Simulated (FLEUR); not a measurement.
# Magnetic state of SrCuO2 from several starts

A self-consistent run ends on one state, which hangs on the start. Several orders of SrCuO2 are started in FLEUR and their energies compared.

Method: PBE with U = 6 eV on Cu d; all-electron FLAPW, Dirac cores, scalar-relativistic bands, in FLEUR MaX-R8.1.

**1. The starting structure**

It takes space group Cmcm (No. 63, orthorhombic). The conventional cell has a = 3.565 Å, b = 16.326 Å, c = 3.921 Å, α = 90.00°, β = 90.00°, γ = 90.00°. Nearest to Sr lie 7 O at 2.50 to 2.65 Å. Nearest to Cu lie 4 O at 1.89 to 1.96 Å. Nearest to O lie 3 Cu at 1.89 to 1.96 Å and 2 Sr at 2.57 Å. Nearest to O lie 1 Cu at 1.91 Å and 5 Sr at 2.50 to 2.65 Å. Farther neighbours and most contacts between anions are not listed.

Structure file:

```xyz
8
Lattice="1.7825 -8.1630 0.0000 1.7825 8.1630 0.0000 0.0000 0.0000 3.9210" Properties=species:S:1:pos:R:3 pbc="T T T"
Sr    1.7825   -2.7526    0.9802
Sr    1.7825    2.7526    2.9407
Cu    1.7825   -7.1671    0.9802
Cu    1.7825    7.1671    2.9407
O     1.7825    7.2651    0.9802
O     1.7825   -7.2651    2.9407
O     1.7825   -5.2570    0.9802
O     1.7825    5.2570    2.9407
```

**2. Run 1 (ferro ++)**

The parallel start comes first: it shows whether parallel moments hold. A Hubbard U acts on the open shell, since semilocal functionals spread its electrons too much.

inpgen writes inp.xml from crystal.txt; cutoffs, mixing, functional, smearing and local orbitals are then set in the file. The k list default-1 (kpts.xml, not shown) is a Γ-centred 8×8×8 mesh; where the ranks do not divide the number of points, some are split in two of half the weight.

inp.xml

```
<?xml version="1.0" encoding="UTF-8" standalone="no"?>
<fleurInput fleurInputVersion="0.39">
   <comment>
      SrCuO2
   </comment>
   <calculationSetup>
      <cutoffs Kmax="4.4" Gmax="13.2" GmaxXC="13.2" numbands="0"/>
      <scfLoop itmax="120" minDistance="0.0001" maxIterBroyd="15" imix="Anderson" alpha="0.05" precondParam="0.0" spinf="2.0" sdNocoIR="T"/>
      <coreElectrons ctail="T" frcor="F" kcrel="0" coretail_lmax="0"/>
      <xcFunctional name="pbe" relativisticCorrections="F"/>
      <magnetism jspins="2"/>
      <soc l_soc="F" theta="0.0" phi="0.0" spav="F"/>
      <expertModes spex="0" secvar="F"/>
      <geometryOptimization l_f="F" forcealpha="1.0" forcemix="BFGS" epsdisp="0.00001" epsforce="0.00001"/>
      <ldaU l_linMix="F" mixParam="0.05" spinf="1.0"/>
   </calculationSetup>
   <cell>
      <bzIntegration valenceElectrons="66.0" mode="hist" fermiSmearingEnergy="0.00183747">
         <kPointListSelection listName="default-1"/>
         <xi:include xmlns:xi="http://www.w3.org/2001/XInclude" href="kpts.xml"> </xi:include>
      </bzIntegration>
      <xi:include xmlns:xi="http://www.w3.org/2001/XInclude" href="sym.xml"> </xi:include>
      <bulkLattice scale="1.0">
         <bravaisMatrix>
            <row-1>    3.3684368170994996   -15.4258249064791766     0.0000000000000000</row-1>
            <row-2>    3.3684368170994996    15.4258249064791766     0.0000000000000000</row-2>
            <row-3>    0.0000000000000000     0.0000000000000000     7.4096161345565994</row-3>
         </bravaisMatrix>
      </bulkLattice>
   </cell>
   <atomSpecies>
      <species name="Strontium (Sr)" element="Sr" atomicNumber="38">
         <mtSphere radius="2.8" gridPoints="1201" logIncrement="0.0108"/>
         <atomicCutoffs lmax="10" lnonsphr="8"/>
         <electronConfig flipSpins="F">
            <coreConfig>(1s1/2) (2s1/2) (2p1/2) (2p3/2) (3s1/2) (3p1/2) (3p3/2) (3d3/2) (3d5/2)</coreConfig>
            <valenceConfig>(4s1/2) (4p1/2) (4p3/2) (5s1/2)</valenceConfig>
         </electronConfig>
         <energyParameters s="5" p="5" d="4" f="4"/>
         <lo type="SCLO" l="0" n="4" eDeriv="0"/>
         <lo type="SCLO" l="1" n="4" eDeriv="0"/>
      </species>
      <species name="Copper (Cu1.000" element="Cu" atomicNumber="29">
         <mtSphere radius="2.23" gridPoints="955" logIncrement="0.0131"/>
         <atomicCutoffs lmax="8" lnonsphr="6"/>
         <electronConfig flipSpins="F">
            <coreConfig>(1s1/2) (2s1/2) (2p1/2) (2p3/2) (3s1/2) (3p1/2) (3p3/2)</coreConfig>
            <valenceConfig>(4s1/2) (3d3/2) (3d5/2)</valenceConfig>
            <stateOccupation state="(4s1/2)" spinUp="1.0" spinDown="0.0"/>
         </electronConfig>
         <energyParameters s="4" p="4" d="3" f="4"/>
         <ldaU l="2" U="6.0" J="0.0" l_amf="F"/>
      </species>
      <species name="Oxygen (O)" element="O" atomicNumber="8">
         <mtSphere radius="1.26" gridPoints="541" logIncrement="0.0192"/>
         <atomicCutoffs lmax="6" lnonsphr="4"/>
         <electronConfig flipSpins="F">
            <coreConfig>(1s1/2)</coreConfig>
            <valenceConfig>(2s1/2) (2p1/2) (2p3/2)</valenceConfig>
            <stateOccupation state="(2p1/2)" spinUp="0.666667" spinDown="0.666667"/>
            <stateOccupation state="(2p3/2)" spinUp="1.333333" spinDown="1.333333"/>
         </electronConfig>
         <energyParameters s="2" p="2" d="3" f="4"/>
      </species>
   </atomSpecies>
   <atomGroups>
      <atomGroup species="Strontium (Sr)">
         <relPos label="                   1">-.3314000000 .3314000000 1.000/4.000</relPos>
         <relPos label="                   2">.3314000000 -.3314000000 -1.000/4.000</relPos>
         <force calculate="T" relaxXYZ="TTT"/>
      </atomGroup>
      <atomGroup species="Copper (Cu1.000">
         <relPos label="                   3">-.0610000000 .0610000000 1.000/4.000</relPos>
         <relPos label="                   4">.0610000000 -.0610000000 -1.000/4.000</relPos>
         <force calculate="T" relaxXYZ="TTT"/>
      </atomGroup>
      <atomGroup species="Oxygen (O)">
         <relPos label="                   5">.0550000000 -.0550000000 1.000/4.000</relPos>
         <relPos label="                   6">-.0550000000 .0550000000 -1.000/4.000</relPos>
         <force calculate="T" relaxXYZ="TTT"/>
      </atomGroup>
      <atomGroup species="Oxygen (O)">
         <relPos label="                   7">-.1780000000 .1780000000 1.000/4.000</relPos>
         <relPos label="                   8">.1780000000 -.1780000000 -1.000/4.000</relPos>
         <force calculate="T" relaxXYZ="TTT"/>
      </atomGroup>
   </atomGroups>
   <output dos="F" band="F" slice="F">
      <bandDOS minEnergy="-.5*Htr" maxEnergy="0.5*Htr" sigma="0.015" storeEVData="T"/>
      <plotting iplot="0" polar="F">
         <plot TwoD="T" vec1="  1.0  0.0  0.0" vec2="  0.0  1.0  0.0" vec3="  0.0  0.0  1.0" zero="  0.0  0.0  0.0" file="plot"/>
      </plotting>
      <moessbauerParams electricFieldGradient="F" isomerShift="F" coreHyperfine="F" valenceHyperfine="F"/>
   </output>
</fleurInput>
```

crystal.txt

```
SrCuO2
&input film=F cartesian=F /
1.78250000000  -8.16299500000  0.00000000000
1.78250000000  8.16299500000  0.00000000000
0.00000000000  0.00000000000  3.92100000000
1.8897261246
1.0 1.0 1.0

8
38 0.66860000000  0.33140000000  0.25000000000
38 0.33140000000  0.66860000000  0.75000000000
29 0.93900000000  0.06100000000  0.25000000000 : 1.000
29 0.06100000000  0.93900000000  0.75000000000 : 1.000
8 0.05500000000  0.94500000000  0.25000000000
8 0.94500000000  0.05500000000  0.75000000000
8 0.82200000000  0.17800000000  0.25000000000
8 0.17800000000  0.82200000000  0.75000000000

&kpt div1=8 div2=8 div3=8 gamma=T /
```

Started as:

```console
$ OMP_NUM_THREADS=1 inpgen -f crystal.txt > inpgen.log  # inp.xml is then edited as shown
$ OMP_NUM_THREADS=1 mpirun -n 8 fleur_MPI > fleur.log
```

The program printed:

```text
Welcome to FLEUR        (www.flapw.de)
      MaX-Release 8.1          (www.max-centre.eu)

 ========== k-point set info ==========
 Selected k-point list: default-1
 k-point list type: mesh
 0 x 0 x 0
 Number of k points: 112

 ------------Calculation Setup---------------------------
 Number of MPI-tasks      :            8
 Number of PE/node        :            8
 Number of OMP-threads    :            1
 k-points in parallel     :            8
 pe's per k-point         :            1
 No of k-point loops      :           14
 Eigenvalue solver        :       lapack
 Number of basis functions:         1180
 Approximate size of matrices (H+S) per k-point:         0.021 GB
 --------------------------------------------------------
 no density matrix found ... skipping LDA+U
 Reset of history
 Iteration:     1   Distance:      37.72763072 me/bohr^3
 Iteration:     2   Distance:      24.71082069 me/bohr^3
 Iteration:     3   Distance:      20.59955313 me/bohr^3
 Iteration:     4   Distance:      12.03345250 me/bohr^3
 Iteration:     5   Distance:      11.43142363 me/bohr^3
 Iteration:     6   Distance:       6.28998784 me/bohr^3
 Iteration:     7   Distance:       3.30286242 me/bohr^3
 Iteration:     8   Distance:       2.10116931 me/bohr^3
 Iteration:     9   Distance:       1.45606196 me/bohr^3
 Iteration:    10   Distance:       1.41897165 me/bohr^3
[... 37 iterations left out ...]
 Iteration:    48   Distance:       0.01732452 me/bohr^3
 Iteration:    49   Distance:       0.00853277 me/bohr^3
 Iteration:    50   Distance:       0.01194582 me/bohr^3
 Iteration:    51   Distance:       0.00178121 me/bohr^3
 Iteration:    52   Distance:       0.00399984 me/bohr^3
 Iteration:    53   Distance:       0.00106387 me/bohr^3
 Iteration:    54   Distance:       0.00080343 me/bohr^3
 Iteration:    55   Distance:       0.00025098 me/bohr^3
 Iteration:    56   Distance:       0.00016531 me/bohr^3
 Iteration:    57   Distance:       0.00009208 me/bohr^3

 ********************************************************************
 Run finished successfully
 Stop message:
   all done
 ********************************************************************

--- out.xml (last complete iteration) ---
<iteration numberForCurrentRun="   57" overallNumber="   57">
         [... left out ...]
         <bandgap value="0.0009710264" units="eV"/>
         <sumValenceSingleParticleEnergies value="2.2612949719" units="Htr"/>
         <FermiEnergy value="0.3823803255" units="Htr"/>
         <valenceDensity>
            <mtCharges spin="1">
               <mtCharge atomType="1" total="4.1836109" s="1.0358525" p="2.9486829" d="0.1626965" f="0.0264713"/>
               <mtCharge atomType="2" total="5.0554590" s="0.1846009" p="0.1860227" d="4.6410622" f="0.0317014"/>
               <mtCharge atomType="3" total="1.9561130" s="0.6231709" p="1.3307487" d="0.0019282" f="0.0002244"/>
               <mtCharge atomType="4" total="1.9483001" s="0.6167386" p="1.3305931" d="0.0008460" f="0.0001014"/>
            </mtCharges>
            <mtCharges spin="2">
               <mtCharge atomType="1" total="4.1829943" s="1.0356895" p="2.9485894" d="0.1623928" f="0.0264354"/>
               <mtCharge atomType="2" total="4.9909325" s="0.1851301" p="0.1849742" d="4.5773246" f="0.0315226"/>
               <mtCharge atomType="3" total="1.9442839" s="0.6221165" p="1.3200098" d="0.0018971" f="0.0002204"/>
               <mtCharge atomType="4" total="1.9450426" s="0.6163493" p="1.3277383" d="0.0008342" f="0.0001000"/>
            </mtCharges>
            <spinDependentCharge spin="1" total="33.0834485" interstitial="6.7964824" mtSpheres="26.2869661"/>
            <spinDependentCharge spin="2" total="32.9165515" interstitial="6.7900446" mtSpheres="26.1265069"/>
            <totalCharge value="66.0000000000"/>
         </valenceDensity>
         [... left out ...]
         <allElectronCharges>
            <spinDependentCharge spin="1" total="83.0834484" interstitial="6.8029005" mtSpheres="76.2805479"/>
            <spinDependentCharge spin="2" total="82.9165515" interstitial="6.7964876" mtSpheres="76.1200639"/>
            <totalCharge value="165.9999999418"/>
         </allElectronCharges>
         <magneticMomentsInMTSpheres units="muBohr">
            <globalMagMoment atomType="1" vec="0.00000   0.00000   0.00062"/>
            <localMagMoment atomType="1" vec="0.00000   0.00000   0.00062"/>
            <globalMagMoment atomType="2" vec="0.00000   0.00000   0.06454"/>
            <localMagMoment atomType="2" vec="0.00000   0.00000   0.06454"/>
            <globalMagMoment atomType="3" vec="0.00000   0.00000   0.01183"/>
            <localMagMoment atomType="3" vec="0.00000   0.00000   0.01183"/>
            <globalMagMoment atomType="4" vec="0.00000   0.00000   0.00326"/>
            <localMagMoment atomType="4" vec="0.00000   0.00000   0.00326"/>
         </magneticMomentsInMTSpheres>
         <moessbauerParams unitsHFF="kG" unitsIS="e/bohr^3" unitsEFG="Htr/bohr^2">
         </moessbauerParams>
         <totalEnergy value="    -9970.7497257481" units="Htr">
            <sumOfEigenvalues value="    -5759.4326051613">
               <coreElectrons value="-5761.6939001333"/>
               <valenceElectrons value="2.2612949719"/>
            </sumOfEigenvalues>
            <densityCoulombPotentialIntegral value="-15481.9192253148"/>
            <densityEffectivePotentialIntegral value="-15976.0409741567"/>
            <chargeDenXCDenIntegral value="-380.1000385033"/>
            <FockExchangeEnergyValence value="0.0000000000"/>
            <FockExchangeEnergyCore value="0.0000000000"/>
            <atomTypeDependentContributions atomType="1">
               <electronNucleiInteractionDifferentMTs value="7660.9703451710"/>
               <MadelungTerm value="-36.6716884691"/>
            </atomTypeDependentContributions>
            <atomTypeDependentContributions atomType="2">
               <electronNucleiInteractionDifferentMTs value="3980.7744371489"/>
               <MadelungTerm value="-23.2921317800"/>
            </atomTypeDependentContributions>
            <atomTypeDependentContributions atomType="3">
               <electronNucleiInteractionDifferentMTs value="168.8002307737"/>
               <MadelungTerm value="-14.3350495975"/>
            </atomTypeDependentContributions>
            <atomTypeDependentContributions atomType="4">
               <electronNucleiInteractionDifferentMTs value="168.6878377799"/>
               <MadelungTerm value="-14.6517925506"/>
            </atomTypeDependentContributions>
            <dftUCorrection value="-1.8850696879"/>
            <tkbTimesEntropy value="0.0005454141"/>
            <freeEnergy value="-9970.7502711623"/>
            <extrapolationTo0K value="-9970.7499984552"/>
         </totalEnergy>
         <ldaUDensityMatrix>
            <densityMatrixFor spin="1" atomType="2" uIndex="1" l="2" U="6.00000000" J="0.00000000">
               (+0.92875,+0.00000) (+0.00000,+0.00000) (-0.03758,+0.00000) (+0.00000,+0.00000) (-0.03555,+0.00000)
               (+0.00000,+0.00000) (+0.96612,+0.00000) (+0.00000,+0.00000) (+0.00484,+0.00000) (+0.00000,+0.00000)
               (-0.03758,+0.00000) (+0.00000,+0.00000) (+0.85133,+0.00000) (+0.00000,+0.00000) (-0.03758,+0.00000)
               (+0.00000,+0.00000) (+0.00484,+0.00000) (+0.00000,+0.00000) (+0.96612,+0.00000) (+0.00000,+0.00000)
               (-0.03555,+0.00000) (+0.00000,+0.00000) (-0.03758,+0.00000) (+0.00000,+0.00000) (+0.92875,+0.00000)
            </densityMatrixFor>
            <densityMatrixFor spin="2" atomType="2" uIndex="1" l="2" U="6.00000000" J="0.00000000">
               (+0.91933,+0.00000) (+0.00000,+0.00000) (-0.05710,+0.00000) (+0.00000,+0.00000) (-0.04469,+0.00000)
               (+0.00000,+0.00000) (+0.96583,+0.00000) (+0.00000,+0.00000) (+0.00484,+0.00000) (+0.00000,+0.00000)
               (-0.05710,+0.00000) (+0.00000,+0.00000) (+0.80701,+0.00000) (+0.00000,+0.00000) (-0.05710,+0.00000)
               (+0.00000,+0.00000) (+0.00484,+0.00000) (+0.00000,+0.00000) (+0.96583,+0.00000) (+0.00000,+0.00000)
               (-0.04469,+0.00000) (+0.00000,+0.00000) (-0.05710,+0.00000) (+0.00000,+0.00000) (+0.91933,+0.00000)
            </densityMatrixFor>
         </ldaUDensityMatrix>
         <ldaUDensityMatrixConvergence>
            <distance spin="1" distance="0.000003"/>
            <distance spin="2" distance="0.000004"/>
         </ldaUDensityMatrixConvergence>
         <densityConvergence units="me/bohr^3">
            <chargeDensity spin="1" distance="0.0000405596"/>
            <chargeDensity spin="2" distance="0.0000530159"/>
            <overallChargeDensity distance="0.0000207884"/>
            <spinDensity distance="0.0000920835"/>
         </densityConvergence>
      </iteration>
```

Elapsed: 19 min, on 8 MPI ranks of Arm Neoverse V1, shared host; peak memory 1.3 GiB.

Spin moment in the muffin-tin sphere by atom:

```
atom  spin moment in the muffin-tin sphere (μB)
 Sr1                                     0.0006
 Sr2                                     0.0006
 Cu3                                     0.0645
 Cu4                                     0.0645
  O5                                     0.0118
  O6                                     0.0118
  O7                                     0.0033
  O8                                     0.0033
```

This step gave:

```
free energy                                                       : -271317.9368 eV
program's band gap on this mesh (in a metal only a level spacing) : 9.71e-4 eV
final state                                                       : weak moments in the typed pattern, under 0.15 μB
```

The moments were lost under the U: either the shell is closed or low-spin here, or a magnetic state was missed.

After 57 cycles the largest moment is only 0.065 μB, under the 0.15 μB from which a state is called magnetic here.

(Part 1 of 3 ends here.)

[Logs and program files are shortened in this print: banners, set-up blocks, solver, clock and traceback lines can be left out without a mark of their own.]

[Logs are printed without paths, hosts, clocks, repeated set-up lines and the standing remarks that a program may print on its own settings, such as how far it seeks lower states.]

[Hosts, paths, dates, database ids (printed as entryN), source tags and the programs' standing remarks are cut or masked in the printed files.]

[Where a cell is said to come from a database of computed structures, the database is the Materials Project.]
